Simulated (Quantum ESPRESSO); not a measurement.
# Magnetic state of Tm2SO2 from several starts, part 2 of 2

Aim: find out which collinear order of Tm2SO2 costs least.

Quantum ESPRESSO 7.5; PBE; plane waves with SSSP 1.3 efficiency PBE potentials, no spin-orbit coupling.

So far, absolute magnetization (μB): step 2 (run 1, typed as ferro ++) 4.02.

### 3. Run 2 (antiferro +−)

Contents of pw.in:

```
&CONTROL
  calculation = 'scf'
  prefix = 'pwscf'
  outdir = './tmp'
  pseudo_dir = './pseudo'
  disk_io = 'nowf'
/
&SYSTEM
  ibrav = 0
  nat = 5
  ntyp = 4
  ecutwfc = 55
  ecutrho = 440
  nbnd = 42
  occupations = 'smearing'
  smearing = 'fd'
  degauss = 0.00367493
  nspin = 2
  starting_magnetization(1) = 0.087
  starting_magnetization(2) = -0.087
  starting_magnetization(3) = 0
  starting_magnetization(4) = 0
/
&ELECTRONS
  conv_thr = 1d-08
  electron_maxstep = 150
  mixing_beta = 0.3
/
ATOMIC_SPECIES
Tm1   168.9342 Tm.paw.z_23.atompaw.wentzcovitch.v1.2.upf
Tm2   168.9342 Tm.paw.z_23.atompaw.wentzcovitch.v1.2.upf
S      32.0600 s_pbe_v1.4.uspp.F.UPF
O      15.9990 O.pbe-n-kjpaw_psl.0.1.UPF
CELL_PARAMETERS angstrom
   3.7430000000    0.0000000000    0.0000000000
  -1.8715000000    3.2415330864    0.0000000000
   0.0000000000    0.0000000000    6.5230000000
ATOMIC_POSITIONS crystal
Tm1     0.3333333333    0.6666666667    0.2818000000
Tm2     0.6666666667    0.3333333333    0.7182000000
S       0.0000000000    0.0000000000    0.0000000000
O       0.3333333333    0.6666666667    0.6290000000
O       0.6666666667    0.3333333333    0.3710000000
K_POINTS automatic
6 6 6 0 0 0
```

Launch:

```
> OMP_NUM_THREADS=1 mpirun -n 2 pw.x -nk 2 -in pw.in > pw.out
```

What it wrote:

```text
[banner, memory and clock lines left out]
Program PWSCF v.7.5 starts

     file Tm.paw.z_23.atompaw.wentzcovitch.v1.2.upf: wavefunction(s)  6S 0P 5D 0D 4F 0F renormalized
     file Tm.paw.z_23.atompaw.wentzcovitch.v1.2.upf: wavefunction(s)  6S 0P 5D 0D 4F 0F renormalized
     file O.pbe-n-kjpaw_psl.0.1.UPF: wavefunction(s)  2P renormalized
     Message from routine setup:
     using ibrav=0 with symmetry is DISCOURAGED, use correct ibrav instead

     bravais-lattice index     =            0
     lattice parameter (alat)  =       7.0732  a.u.
     unit-cell volume          =     534.0898 (a.u.)^3
     number of atoms/cell      =            5
     number of atomic types    =            4
     number of electrons       =        64.00
     number of Kohn-Sham states=           42
     kinetic-energy cutoff     =      55.0000  Ry
     charge density cutoff     =     440.0000  Ry
     scf convergence threshold =      1.0E-08
     mixing beta               =       0.3000
     number of iterations used =            8  plain     mixing
     Exchange-correlation= SLA  PW   PBX  PBC
                           (   1   4   3   4   0   0   0)

     celldm(1)=   7.073245  celldm(2)=   0.000000  celldm(3)=   0.000000
     celldm(4)=   0.000000  celldm(5)=   0.000000  celldm(6)=   0.000000

     crystal axes: (cart. coord. in units of alat)
               a(1) = (   1.000000   0.000000   0.000000 )
               a(2) = (  -0.500000   0.866025   0.000000 )
               a(3) = (   0.000000   0.000000   1.742720 )

     reciprocal axes: (cart. coord. in units 2 pi/alat)
               b(1) = (  1.000000  0.577350 -0.000000 )
               b(2) = (  0.000000  1.154701  0.000000 )
               b(3) = (  0.000000 -0.000000  0.573816 )

     PseudoPot. # 1 for Tm read from file:
     Tm.paw.z_23.atompaw.wentzcovitch.v1.2.upf
     Pseudo is Projector augmented-wave + core cor, Zval = 23.0

     PseudoPot. # 2 for Tm read from file:
     Tm.paw.z_23.atompaw.wentzcovitch.v1.2.upf
     Pseudo is Projector augmented-wave + core cor, Zval = 23.0

     PseudoPot. # 3 for S  read from file:
     s_pbe_v1.4.uspp.F.UPF
     Pseudo is Ultrasoft + core correction, Zval =  6.0

     PseudoPot. # 4 for O  read from file:
     O.pbe-n-kjpaw_psl.0.1.UPF
     Pseudo is Projector augmented-wave + core cor, Zval =  6.0

     atomic species   valence    mass     pseudopotential
     Tm1              23.00   168.93420     Tm( 1.00)
     Tm2              23.00   168.93420     Tm( 1.00)
     S                 6.00    32.06000     S ( 1.00)
     O                 6.00    15.99900     O ( 1.00)

     Starting magnetic structure
     atomic species   magnetization
     Tm1             0.087
     Tm2            -0.087
     S               0.000
     O               0.000

      6 Sym. Ops. (no inversion) found

   Cartesian axes

     site n.     atom                  positions (alat units)
         1        Tm1    tau(   1) = (  -0.0000000   0.5773503   0.4910984  )
         2        Tm2    tau(   2) = (   0.5000000   0.2886751   1.2516213  )
         3        S      tau(   3) = (   0.0000000   0.0000000   0.0000000  )
         4        O      tau(   4) = (  -0.0000000   0.5773503   1.0961707  )
         5        O      tau(   5) = (   0.5000000   0.2886751   0.6465490  )

     number of k points=    34  Fermi-Dirac smearing, width (Ry)=  0.0037
                       cart. coord. in units 2pi/alat
        k(    1) = (   0.0000000   0.0000000   0.0000000), wk =   0.0046296
        k(    2) = (   0.0000000   0.0000000   0.0956360), wk =   0.0092593
        k(    3) = (   0.0000000   0.0000000   0.1912719), wk =   0.0092593
        k(    4) = (   0.0000000   0.0000000  -0.2869079), wk =   0.0046296
        k(    5) = (   0.0000000   0.1924501   0.0000000), wk =   0.0277778
        [... 29 further k-points ...]

     Dense  grid:    83249 G-vectors     FFT dimensions: (  48,  48,  90)

     Smooth grid:    29423 G-vectors     FFT dimensions: (  36,  36,  60)

     Generating pointlists ...
     new r_m :   0.2466 (alat units)  1.7445 (a.u.) for type    1
     new r_m :   0.2466 (alat units)  1.7445 (a.u.) for type    2
     new r_m :   0.3127 (alat units)  2.2115 (a.u.) for type    3
     new r_m :   0.2466 (alat units)  1.7445 (a.u.) for type    4

     Initial potential from superposition of free atoms

     starting charge      63.9912, renormalised to      64.0000
     Starting wfcs are   76 randomized atomic wfcs
     Checking if some PAW data can be deallocated...

     Self-consistent Calculation

     iteration #  1     ecut=    55.00 Ry     beta= 0.30
     Davidson diagonalization with overlap
     ethr =  1.00E-02,  avg # of iterations =  2.4

     total energy              =   -1997.78949743 Ry
     estimated scf accuracy    <       5.32079056 Ry

     total magnetization       =    -3.30 Bohr mag/cell
     absolute magnetization    =     3.64 Bohr mag/cell

     iteration #  2     ecut=    55.00 Ry     beta= 0.30
     Davidson diagonalization with overlap
     ethr =  8.31E-03,  avg # of iterations =  5.1

     total energy              =   -1995.82172810 Ry
     estimated scf accuracy    <     177.67224780 Ry

     total magnetization       =    -0.13 Bohr mag/cell
     absolute magnetization    =     0.28 Bohr mag/cell

     [... further iterations left out ...]

     iteration # 43     ecut=    55.00 Ry     beta= 0.30
     Davidson diagonalization with overlap
     ethr =  4.29E-10,  avg # of iterations =  1.0

     total energy              =   -2000.85948933 Ry
     estimated scf accuracy    <       0.00000009 Ry

     total magnetization       =     0.03 Bohr mag/cell
     absolute magnetization    =     3.69 Bohr mag/cell

     iteration # 44     ecut=    55.00 Ry     beta= 0.30
     Davidson diagonalization with overlap
     ethr =  1.45E-10,  avg # of iterations =  1.0

     Magnetic moment per site  (integrated on atomic sphere of radius R)
     atom   1 (R=0.247)  charge= 19.1251  magn=  1.7865
     atom   2 (R=0.247)  charge= 19.1315  magn= -1.7664
     atom   3 (R=0.313)  charge=  5.2682  magn=  0.0026
     atom   4 (R=0.247)  charge=  6.0412  magn= -0.0182
     atom   5 (R=0.247)  charge=  6.0421  magn=  0.0242

     End of self-consistent calculation

     [... lines left out ...]
     the Fermi energy is    12.3578 ev

!    total energy              =   -2000.85948937 Ry
     estimated scf accuracy    <          1.3E-09 Ry
     smearing contrib. (-TS)   =      -0.00808867 Ry
     internal energy E=F+TS    =   -2000.85140070 Ry

     The total energy is F=E-TS. E is the sum of the following terms:
     one-electron contribution =    -644.13451455 Ry
     hartree contribution      =     318.47405111 Ry
     xc contribution           =     -94.72873721 Ry
     ewald contribution        =    -584.87694773 Ry
     one-center paw contrib.   =    -995.58525232 Ry

     total magnetization       =     0.03 Bohr mag/cell
     absolute magnetization    =     3.69 Bohr mag/cell

     convergence has been achieved in  44 iterations
```

Run time: 8.4 min. Hardware: 2 MPI ranks of Arm Neoverse V2, shared host; peak memory 1.2 GiB; 17 min of CPU time.

Spin moment in the atom's sphere by atom:

| atom | spin moment in the atom's sphere (μB) |
| --- | --- |
| Tm1 | 1.79 |
| Tm2 | -1.77 |
| S3 | 0.00 |
| O4 | -0.02 |
| O5 | 0.02 |

Numbers from this step:

- smearing term TS: 0.1101 eV
- magnetization: 0.029 μB
- absolute magnetization: 3.689 μB
- final state: antiferromagnetic

Spin density in the ac plane at fractional y = 0.333, with atoms of Tm and O within 0.2 Å of it.

Ten even steps from '0' (-2.8 e/Å³) to '9' (0.0 e/Å³), each cell a mean:
```
99999999999999
99999999999999
99999999999999
99999999989999
99999999767999
99999997423799
99999997201699
99999997423799
99999999767999
99999999999999
99999999999999
99999999999999
99999999999999
99999999999999
99999999999999
99999999999999
99999999999999
99999999999999
99999999999999
99999999999999
99999999999999
99999999999999
99999999999999
99999999999999
```
Columns run along a (3.7 Å), rows up along c (6.5 Å). Atoms in or near the plane, at fractional coordinates: Tm at (0.67, 0.72), O at (0.67, 0.37).

Valence density in the ac plane at fractional y = 0.333, with atoms of Tm and O within 0.2 Å of it. It is the smooth field of the valence electrons, not physical close to the nuclei.

Values in e/Å³, 24 rows by 14 columns, each cell a mean:
```
 0  0  0  0  0  0  0  0  0  0  0  0  0  0
 0  0  0  0  0  0  0  0  0  0  0  0  0  0
 0  0  0  0  0  0  0  0  0  0  0  0  0  0
 0  0  0  0  0  0  0  1  2  2  2  1  0  0
 0  0  0  0  0  0  1  3  7  9  8  4  1  0
 0  0  0  0  0  0  1  6 14 19 16  8  2  0
 0  0  0  0  0  0  2  9 18 23 20 10  3  1
 0  0  0  0  0  0  1  7 14 19 16  8  2  1
 0  0  0  0  0  0  1  3  6  9  7  3  1  0
 0  0  0  0  0  0  0  1  2  2  2  1  0  0
 0  0  0  0  0  0  0  0  0  1  0  0  0  0
 0  0  0  0  0  0  0  0  1  1  1  0  0  0
 0  0  0  0  0  0  0  1  1  2  2  1  0  0
 0  0  0  0  0  0  0  1  3  5  4  2  1  0
 0  0  0  0  0  0  1  2  5  6  6  3  1  0
 0  0  0  0  0  0  1  2  5  6  6  3  1  0
 0  0  0  0  0  0  0  1  3  4  3  1  1  0
 0  0  0  0  0  0  0  0  1  1  1  1  0  0
 0  0  0  0  0  0  0  0  0  0  0  0  0  0
 0  0  0  0  0  0  0  0  0  0  0  0  0  0
 0  0  0  0  0  0  0  0  0  0  0  0  0  0
 0  0  0  0  0  0  0  0  0  0  0  0  0  0
 0  0  0  0  0  0  0  0  0  0  0  0  0  0
 0  0  0  0  0  0  0  0  0  0  0  0  0  0
```
Columns run along a (3.7 Å), rows up along c (6.5 Å). Atoms in or near the plane, at fractional coordinates: Tm at (0.67, 0.72), O at (0.67, 0.37).

### 4. Run 3, typed as no spin polarisation

Contents of pw.in:

```
&CONTROL
  calculation = 'scf'
  prefix = 'pwscf'
  outdir = './tmp'
  pseudo_dir = './pseudo'
  disk_io = 'nowf'
/
&SYSTEM
  ibrav = 0
  nat = 5
  ntyp = 3
  ecutwfc = 55
  ecutrho = 440
  nbnd = 42
  occupations = 'smearing'
  smearing = 'fd'
  degauss = 0.00367493
/
&ELECTRONS
  conv_thr = 1d-08
  electron_maxstep = 150
  mixing_beta = 0.3
/
ATOMIC_SPECIES
Tm    168.9342 Tm.paw.z_23.atompaw.wentzcovitch.v1.2.upf
S      32.0600 s_pbe_v1.4.uspp.F.UPF
O      15.9990 O.pbe-n-kjpaw_psl.0.1.UPF
CELL_PARAMETERS angstrom
   3.7430000000    0.0000000000    0.0000000000
  -1.8715000000    3.2415330864    0.0000000000
   0.0000000000    0.0000000000    6.5230000000
ATOMIC_POSITIONS crystal
Tm      0.3333333333    0.6666666667    0.2818000000
Tm      0.6666666667    0.3333333333    0.7182000000
S       0.0000000000    0.0000000000    0.0000000000
O       0.3333333333    0.6666666667    0.6290000000
O       0.6666666667    0.3333333333    0.3710000000
K_POINTS automatic
6 6 6 0 0 0
```

What it wrote:

```text
     [... lines left out ...]
Program PWSCF v.7.5 starts
     [... lines left out ...]
     number of atoms/cell      =            5
     [... lines left out ...]
     number of electrons       =        64.00
     number of Kohn-Sham states=           42
     kinetic-energy cutoff     =      55.0000  Ry
     charge density cutoff     =     440.0000  Ry
     scf convergence threshold =      1.0E-08
     [... lines left out ...]
     12 Sym. Ops., with inversion, found
     [... lines left out ...]
     number of k points=    34  Fermi-Dirac smearing, width (Ry)=  0.0037
     [... lines left out ...]
     iteration # 16     ecut=    55.00 Ry     beta= 0.30
     [... lines left out ...]
     the Fermi energy is    12.2816 ev
!    total energy              =   -2000.77105365 Ry
     estimated scf accuracy    <          2.1E-09 Ry
     smearing contrib. (-TS)   =      -0.01790309 Ry
     [... lines left out ...]
     convergence has been achieved in  16 iterations
```

Elapsed: 99 s, on 2 MPI ranks; peak memory 1 GiB; 3.3 min of CPU time.

This step gave:

```
smearing term TS : 0.2436 eV
final state      : non-magnetic (no spin polarisation)
```

### 5. A faulty input

As a test, an input with a fault in it is run.

pw.in: that of step 4 with these lines changed.

```diff
@@ -13,6 +13,9 @@
   ecutrho = 440
-  nbnd = 42
+  nbnd = 44
   occupations = 'smearing'
   smearing = 'fd'
-  degauss = 0.00367493
+  nspin = 2
+  starting_magnetization(1) = 0.087
+  starting_magnetization(2) = 0
+  starting_magnetization(3) = 0
 /
@@ -20,3 +23,3 @@
   conv_thr = 1d-08
-  electron_maxstep = 150
+  electron_maxstep = 100
   mixing_beta = 0.3
```

What it wrote:

```text
     [... lines left out ...]
Program PWSCF v.7.5 starts
     Error in routine  set_occupations (1):
      smearing requires a value for gaussian broadening (degauss)
 %%%%%%%%%%%%%%%%%%%%%%%%%%%%%%%%%%%%%%%%%%%%%%%%%%%%%%%%%%%%%%%%%%%%%%%%%%%%%%
     stopping ...
```

Wall time 0.56 s (2 MPI ranks); peak memory 0.07 GiB.

The input was rejected at the start.

The program's message: “set_occupations (1): smearing requires a value for gaussian broadening (degauss)”

The fault put into the input: smearing without a width.

### 6. Energies of the orders

An order is kept where moments of 0.15 μB or more survive with the typed signs; meshes match where a doubled cell samples the same k points as the first cell.

Orders:

| start | final state | typed order kept | energy over the lowest (meV a seeded atom) | largest site moment (μB) | net moment (μB a cell of the first run) | mesh matched | CPU time (s) |
| --- | --- | --- | --- | --- | --- | --- | --- |
| ferro ++ | ferromagnetic | yes | 0 | 1.807 | 3.994 | yes | 490.7 |
| antiferro +- | antiferromagnetic | yes | 29.3 | 1.786 | 0.02859 | yes | 1004 |
| no spin polarisation | non-magnetic | - | 630.9 | 0 | 0 | yes | 197.8 |

### 7. What came out

```yaml
lowest_state_found: ferromagnetic (from ferro ++)
largest_site_moment: 1.81 μB
next_state_with_moments: antiferromagnetic, 29.3 meV a seeded atom higher
state_without_moments: 631 meV a seeded atom higher
```

Forming the moments gains more than four times the spread of the orders, as local moments do. The smearing terms TS of the orders run from 37 to 55 meV a seeded atom, so the differences would change at a smaller width: an order with a larger TS is lowered more by the smearing. This is the lowest of 3 collinear or spinless starts, no proof of the ground state. Open 4f shells have many stationary orbital fillings, so the state need not be the lowest, and spin-only moments miss the orbital part. Without a U the 4f states are treated as itinerant, which they seldom are.

[Logs and program files are shortened in this print: banners, set-up blocks, solver, clock and traceback lines can be left out without a mark of their own.]

[Logs are printed without paths, hosts, clocks, repeated set-up lines and the standing remarks that a program may print on its own settings, such as how far it seeks lower states.]

[Hosts, paths, dates, database ids (printed as entryN), source tags and the programs' standing remarks are cut or masked in the printed files.]

[Where a cell is said to come from a database of computed structures, the database is the Materials Project.]
